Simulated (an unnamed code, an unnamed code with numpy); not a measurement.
Records of electronic-structure calculations.

### Carriers in PbS (Galena)

It takes space group Fm-3m (No. 225, cubic). Conventional cell: a = 5.931 Å, b = 5.931 Å, c = 5.931 Å, α = 90.00°, β = 90.00°, γ = 90.00°. Nearest to Pb lie 6 S at 2.97 Å. S has 6 Pb at 2.97 Å nearest. Farther neighbours and most contacts between anions are not listed.

```yaml
method: DFT PBE, scalar-relativistic, plane waves, norm-conserving pseudopotentials
program: the unnamed code and the unnamed code with numpy post-processing
settings_of_one_run: cutoff 850 eV, 10×10×10 k-mesh, Gaussian occupations, smearing width 0.01 eV
cost: 4 runs, 15 s in all on 4 threads of Arm Neoverse V1, shared host (the runs of this entry)
notes: The database entry behind the starting cell differs from later determinations by our own check (about 0.1 % short). Semilocal functionals usually give gaps that are too small, and light masses that are too light along with them. Spin–orbit coupling is left out, which can shift and split bands of the heavier elements. The cell is held at the given size, where this functional leaves a pressure of 2.3 GPa; gaps, masses and elastic constants belong to that cell.
gap: 0.362 eV, direct
valence_band_maximum: L
conduction_band_minimum: L
electron_masses_m: 0.118, 0.156, 0.156
electron_valleys: 4
hole_masses_m: 0.118, 0.118, 0.136
hole_valleys: 4
seebeck_coefficient_at_300_k_n_type_1e19_cm_minus3_x_y_z: -186, -186, -186 µV/K
```

PbS (Galena) has a direct gap of 0.36 eV at this level, from L to L, with conductivity masses of 0.14 mₑ (from the curvature) for electrons and 0.12 mₑ for holes. It turns non-parabolic quickly (1.7 per eV), so the mass rises with filling.

[Launcher and loader lines and one remark on files are left out of these logs.]

[Logs are printed without paths, hosts, clocks, repeated set-up lines and the standing remarks that a program may print on its own settings, such as how far it seeks lower states.]

[Hosts, paths, dates, database ids (printed as entryN), source tags and the programs' standing remarks are cut or masked in the printed files.]
